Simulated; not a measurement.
# Pt_Ga (+1) in a 72-atom cell of GaN (P6_3mc), part 2 of 2

Wanted: the geometry of Pt_Ga at charge +1 in GaN (P6_3mc), and the states that it brings. We take a cell of 72 host atoms with 1 Ga taken out and 1 Pt put in.

Plane-wave PAW DFT, r2SCAN; relaxation and single points of a defect supercell at fixed charge in a uniform background.

So far: Starting point; Relaxing the atoms, r2SCAN.

## (3) Levels and charges at this geometry

Level of this step: plane-wave PAW DFT, r2SCAN; single point of a charged defect supercell on the structure relaxed with r2SCAN; PAW set soft_1.

Defect states can disperse in a cell of this size, so the energy is taken again at a 2×2×2 shifted mesh, on the relaxed structure. This run also reports how far each state near the gap is spread, and the spin density at the nuclei.

The sampling is now a 2×2×2 shifted mesh.

Input file qp1_M2.point/input.yaml:

```yaml
crystal:
  checkpoint: "../qp1_M2.relax.run"
  host: checkpoint
total_charge: 1
basis:
  ecutwfc: 500
  xc_grid: 2
hamiltonian:
  xc: r2scan
  pseudopotentials: { kind: paw, paw: { folder: soft_1 } }
kpoints:
  mp_grid: { grid: [2, 2, 2], shift: [0.5, 0.5, 0.5] }
magnetization:
  spin_polarized: true
  initial_magnetization: 2
  spin_locking: { lock_magnetization: hard }
scf:
  occupations: { method: fermi_dirac, width: 0.01 }
  max_iter: 60
output:
  forces: true
  eigenvalues: true
  charged_corrections:
    epsilon: [5.83, 5.83, 6.02]
    static_epsilon: [10.1, 10.1, 11.19]
    defect_position: [0.444444, 0.555556, 0.499553]
  eigenstates: { localisation: true }
  populations: true
  efg: {}
checkpoint:
  read: "../qp1_M2.relax.run"
  write: "../qp1_M2.point.run"
  compress: false
  write_wavefunctions: false
  write_every: 100000
```

Launch:

```bash
$ dft run input.yaml --threads 4 --pin off --max-ram 15073MiB --backend cpu --events-out ev --progress --plain --runs-dir out
```

Numbers of over 12 decimals in the logs are rounded to 6 here.

The program printed:

```text
[...]
crystal.checkpoint: the structure is that of <dir>, a `relax` run, at its step 10: its result, under r2scan at a charge of 1 e; 72 atoms read, 0 with a starting moment; crystal.structure_sha256 for this input is
Pt: output.efg is read without spin–orbit coupling, which moves field gradients at and beside such atoms by some per cent and up to a factor of two; PAW files take it under magnetization.noncollinear and magnetization.spin_orbit
[...]
Crystal: 72 atoms, lattice volume = 818.845 Å³
Basis set: ecut = 500 eV, 20899 PW (Γ), exchange–correlation on 144×144×160 points (8 copies of the dense FFT grid, shifted against one another)
Bands: 399, of which v1, the nominal top of the filled ones, is band 326 counted from 1 (325 counted from 0)
Symmetry: 1 space group operations
[...]
k-points: 4 of 8 (time reversal used)
[...]
Stability of the state it starts from, as read at its close in the collinear treatment: not read, because the mixer in use, unlike msr1, does not test its closes by its own steps (another_mixer); its run was given moments
Starting moments: Σ|m| = 2 μB on 72 of 72 sites; this step starts from the density that it was given
[...]
SCF iter  12: F=-159102.837705 eV  HF=-159102.837705 eV  |F-HF|=9.66e-9  |Δ(HF+E_count)|=   2.84e-8  Δρ=7.69e-7 (↑7.69e-7 ↓7.68e-7)  dr2=1.07e-8  dr2_τ=1.60e-10  dr2_m=9.16e-10  M=2.000 μB ∫|m|=2.152 μB  ethr=1.03e-11  ⟨swp⟩=3.0  Hψ=8440  notcnv=0
SCF 1 converged in 12 iterations: F = -159102.837705 eV  dr2 = 1.07e-8
[...]
this state was not tested for a lower state beside it, because the mixer in use, unlike msr1, does not test its closes by its own steps (another_mixer; see scf.mixing.algorithm and scf.lower_state_search)
SCF converged after 12 iterations
Magnetization: 2.0000 μB (327.0000 up, 325.0000 down)
Absolute magnetization: 2.1564 μB (∫|ρ↑−ρ↓|, with the PAW one-centre terms)
[...]
Per-site moments (μB) at R_I (Å): [(7.087732470294615e-5, 0.801072), (0.0028119, 0.797714), (-0.000253411, 0.797222), [... 69 left out ...]
Free energy (F): -159102.837705 eV
[...]
Internal energy: -159102.837705 eV  (E = F + TS)
E sigma→0 (E₀):  -159102.837705 eV
Entropy (-TS):   -0.000000 eV (-0.000 meV/atom)
Fermi energy:    10.500903 (↑ 10.500903, ↓ 10.262482) eV
[...]
--- Forces (eV/Å), atoms counted from 1 ---
  atom   1  Ga    -0.00594884     0.00002668     0.00294655
  atom   2  Ga     0.06442882     0.01465675     0.02605329
  [... 8 atoms left out ...]
  atom  11  N     -0.02578131    -0.09034163    -0.07641860
  [... 1 atom left out ...]
  atom  13  Ga    -0.01417339     0.00197331     0.00165179
  [... 19 atoms left out ...]
  atom  33  Ga     0.00388500    -0.00342100     0.02239504
  atom  34  Pt    -0.01794092     0.07336424     0.00912505
  atom  35  N      0.02946492    -0.07223035    -0.02704908
  atom  36  N     -0.01295055     0.01331721     0.01047686
  [... 3 atoms left out ...]
  atom  40  N      0.03933735     0.06310434     0.00680784
  [... 2 atoms left out ...]
  atom  43  N     -0.00168523     0.03806016     0.06856246
  [... 1 atom left out ...]
  atom  45  Ga    -0.01082140    -0.00503298     0.01024614
  [... 27 atoms left out ...]
  max |Σ_I F_I| component: 9.51e-3 eV/Å
--- PAW observables at the nuclei: V_zz in 10²¹ V/m², potentials from the cell's mean, atoms counted from 1 ---
  [... 2 lines on atoms farther from the defect left out ...]
  atom   2  Ga V_zz =    -1.353894   η = 0.7834   by run symmetry: allowed
            electrostatic potential = -4135.558661 V   contact ρ = 191344.883145 e/Å³   contact ρ_s (e/Å³): all electrons -0.097345, valence -0.098790
  [... 16 lines on atoms farther from the defect left out ...]
  atom  11  N  V_zz =    +2.620666   η = 0.3430   by run symmetry: allowed
[...]
atom  13  Ga V_zz =    +3.992467   η = 0.3746   by run symmetry: allowed
[...]
atom  33  Ga V_zz =    +5.099391   η = 0.3140   by run symmetry: allowed
[...]
atom  34  Pt V_zz =   +45.179670   η = 0.4756   by run symmetry: allowed
[...]
atom  35  N  V_zz =    +5.036135   η = 0.1534   by run symmetry: allowed
[...]
atom  36  N  V_zz =    +0.400817   η = 0.5595   by run symmetry: allowed
[...]
atom  40  N  V_zz =    +7.488557   η = 0.0433   by run symmetry: allowed
[...]
atom  43  N  V_zz =    +3.139874   η = 0.3990   by run symmetry: allowed
[...]
atom  45  Ga V_zz =    +3.783983   η = 0.3291   by run symmetry: allowed
[...]
F Makov-Payne    = n/a  (the rows are of the electrons' constant alone; dft place-levels tells what screens the charge)
[...]
--- Band table (eV; the first three rows and the last of 8) ---
[...]
[... further k-points left out ...]
--- Löwdin populations: 72 sites ---
  site symbol       q [e]    m [muB]
     0     Ga     12.1370     0.0004
     1     Ga     12.1586    -0.0027
  [... 8 atoms left out ...]
    10      N      5.7819     0.3834
  [... 1 atom left out ...]
    12     Ga     12.1556     0.0013
  [... 19 atoms left out ...]
    32     Ga     12.1637    -0.0035
    33     Pt     16.7775     0.8029
    34      N      5.7299     0.2269
    35      N      5.8127     0.0055
  [... 3 atoms left out ...]
    39      N      5.6834     0.0664
  [... 2 atoms left out ...]
    42      N      5.7708     0.3310
  [... 1 atom left out ...]
    44     Ga     12.1556     0.0035
  [... 27 atoms left out ...]
  spilling = 0.001837 (of n_electrons = 652.000000)
```

Run time: 5.8 min. Hardware: 4 threads of Intel Xeon Platinum 8259CL at 2.50GHz (Skylake/Cascade Lake), shared host; peak memory 8.2 GiB.

In the SCF lines HF is the Harris–Foulkes energy and dr2 the Hartree energy of the density residual, in eV; the loop may stop once dr2 is under the threshold and the program's other checks hold. Hψ counts applications of the Hamiltonian.

Under r2SCAN at a 2×2×2 shifted mesh the largest force component on this structure is 0.09 eV/Å.

States next to the filling edge at the first k-point, on the run's own zero (eigenstates.tsv). The participation number counts the atoms that a state is spread over, of 72; bands count from 0.

```csv
spin,band,energy (eV),occupation,participation,largest share on,share
down,319,9.010,1.00,41.8,Pt34,0.07
down,320,9.038,1.00,42.2,N39,0.04
down,321,9.154,1.00,31.6,Pt34,0.10
down,322,9.269,1.00,38.9,Pt34,0.08
down,323,9.354,1.00,38.4,Pt34,0.07
down,324,9.439,1.00,18.8,Pt34,0.17
down,325,11.017,0.00,4.5,Pt34,0.42
down,326,11.149,0.00,4.5,Pt34,0.42
down,327,11.226,0.00,4.7,Pt34,0.41
down,328,13.558,0.00,68.9,N36,0.02
down,329,14.329,0.00,59.4,N36,0.03
up,321,9.093,1.00,36.4,Pt34,0.08
up,322,9.178,1.00,34.3,Pt34,0.10
up,323,9.301,1.00,40.6,N7,0.04
up,324,9.341,1.00,39.9,Pt34,0.06
up,325,10.028,1.00,5.6,Pt34,0.35
up,326,10.190,1.00,6.3,Pt34,0.33
up,327,10.680,0.00,4.9,Pt34,0.39
up,328,13.488,0.00,67.3,Pt34,0.02
up,329,14.232,0.00,56.5,Pt34,0.04
up,330,14.353,0.00,60.2,N19,0.03
up,331,14.635,0.00,55.0,N36,0.04
```

Under r2SCAN at the first k-point of a 2×2×2 shifted mesh, the highest filled state is spin up, spread over 6 of 72 atoms, and the lowest empty one, 0.49 eV above it, is spin up, spread over 5 of 72 atoms.

Valence electrons by atom (Löwdin), nearest atoms first, with the excess over far atoms of the same element, which can also hold differences between inequivalent host sites (the log counts sites from 0):

```csv
atom,distance from the centre (Å),electrons,excess
Pt34,0.05,16.777,-
N40,1.99,5.683,-0.128
N35,2.05,5.730,-0.081
N11,2.07,5.782,-0.029
N43,2.08,5.771,-0.040
N36,3.20,5.813,0.002
Ga13,3.20,12.156,0.017
Ga33,3.21,12.164,0.025
```

The largest moments in the atoms' spheres: Pt34 0.61, N11 0.26, N43 0.22, N35 0.16, N40 0.06, N27 0.04 μB.

Isotropic hyperfine couplings from the contact spin densities (Fermi contact term with core polarisation, no dipolar part), the largest:

```csv
atom,isotope,distance from the centre (Å),contact spin density (e/Å³),A (MHz)
Pt34,195Pt,0.05,-11.6,-837.8
N11,14N,2.07,0.911,21.8
Ga9,69Ga,3.22,-0.253,-20.1
N43,14N,2.08,0.722,17.3
Ga37,69Ga,3.24,0.204,16.3
Ga41,69Ga,3.22,-0.200,-16.0
Ga45,69Ga,3.21,0.183,14.6
N35,14N,2.05,0.445,10.6
Ga10,69Ga,3.22,-0.125,-10.0
Ga13,69Ga,3.20,0.106,8.5
```

From the caveats of place-levels on the r2SCAN run of this state at a 2×2×2 shifted mesh, each cut to its opening words:

- charge +1 (2 μB): flagged: stability check not made

## (4) Results

| Quantity | Value |
| --- | --- |
| charge | +1 |
| total moment | 2.00 μB, locked in the input |
| energy gained in the first finished relaxation of this state as set up | 2.11 eV, from the randomly displaced start |
| largest displacement from the ideal sites | 0.13 Å |
| neighbours of Pt34 | N 2.01, N 2.01, N 2.06, N 2.10, Ga 3.17, Ga 3.17, N 3.18, Ga 3.18, Ga 3.20, Ga 3.21, Ga 3.22 Å |
| correction by place-levels, image charge and alignment (r2SCAN) | 0.41 eV |
| move of Pt34 off its site | 0.06 Å |
| highest filled state at the first k-point | spin up, spread over 6 of 72 atoms |
| lowest empty state at the first k-point | 0.49 eV above it, spin up, spread over 5 of 72 atoms |
| largest moment in an atom's sphere | 0.61 μB on Pt34 |
| largest contact hyperfine coupling | -838 MHz (195Pt, Pt34) |

In words: At charge +1 the cell relaxes by 2.11 eV from its start (a figure that depends in part on that start) in its first finished relaxation; after the last one (r2SCAN) atoms stand up to 0.13 Å from the ideal sites; at the first k-point the highest filled state is spread over 6 of 72 atoms and the lowest empty one lies 0.49 eV above it. place-levels (r2SCAN) holds charge +1 at 2 μB (lowest) and 0 μB (0.33 eV over the lowest), and puts (+1/0) at 0.90 eV above the valence top, with a gap of 2.35 eV. The energy fell by 2.112 eV from the randomly displaced start; against the sites as typed, N43 ends farthest off, by 0.13 Å, once the mean shift is taken out. Against a neutral run at the same places, place-levels reads the difference in charge as narrow (1.52 Å where it is widest against the cell, wide from 1.80 Å); the carrier so read can be that of either run. Limits: r2SCAN makes the gap too small and tends to spread out bound carriers; spin–orbit coupling, which can matter with heavy atoms, is left out.

[Logs are printed without paths, hosts, clocks, repeated set-up lines and the standing remarks that a program may print on its own settings, such as how far it seeks lower states.]

[Hosts, paths, dates, database ids (printed as entryN), source tags and the programs' standing remarks are cut or masked in the printed files.]

[A defect's name tells the site on which it was built; relaxed atoms can leave that site.]

[For some hosts the program warned that the k-mesh of the response run may be too coarse for force constants and the static dielectric constant; such warnings are not shown here.]
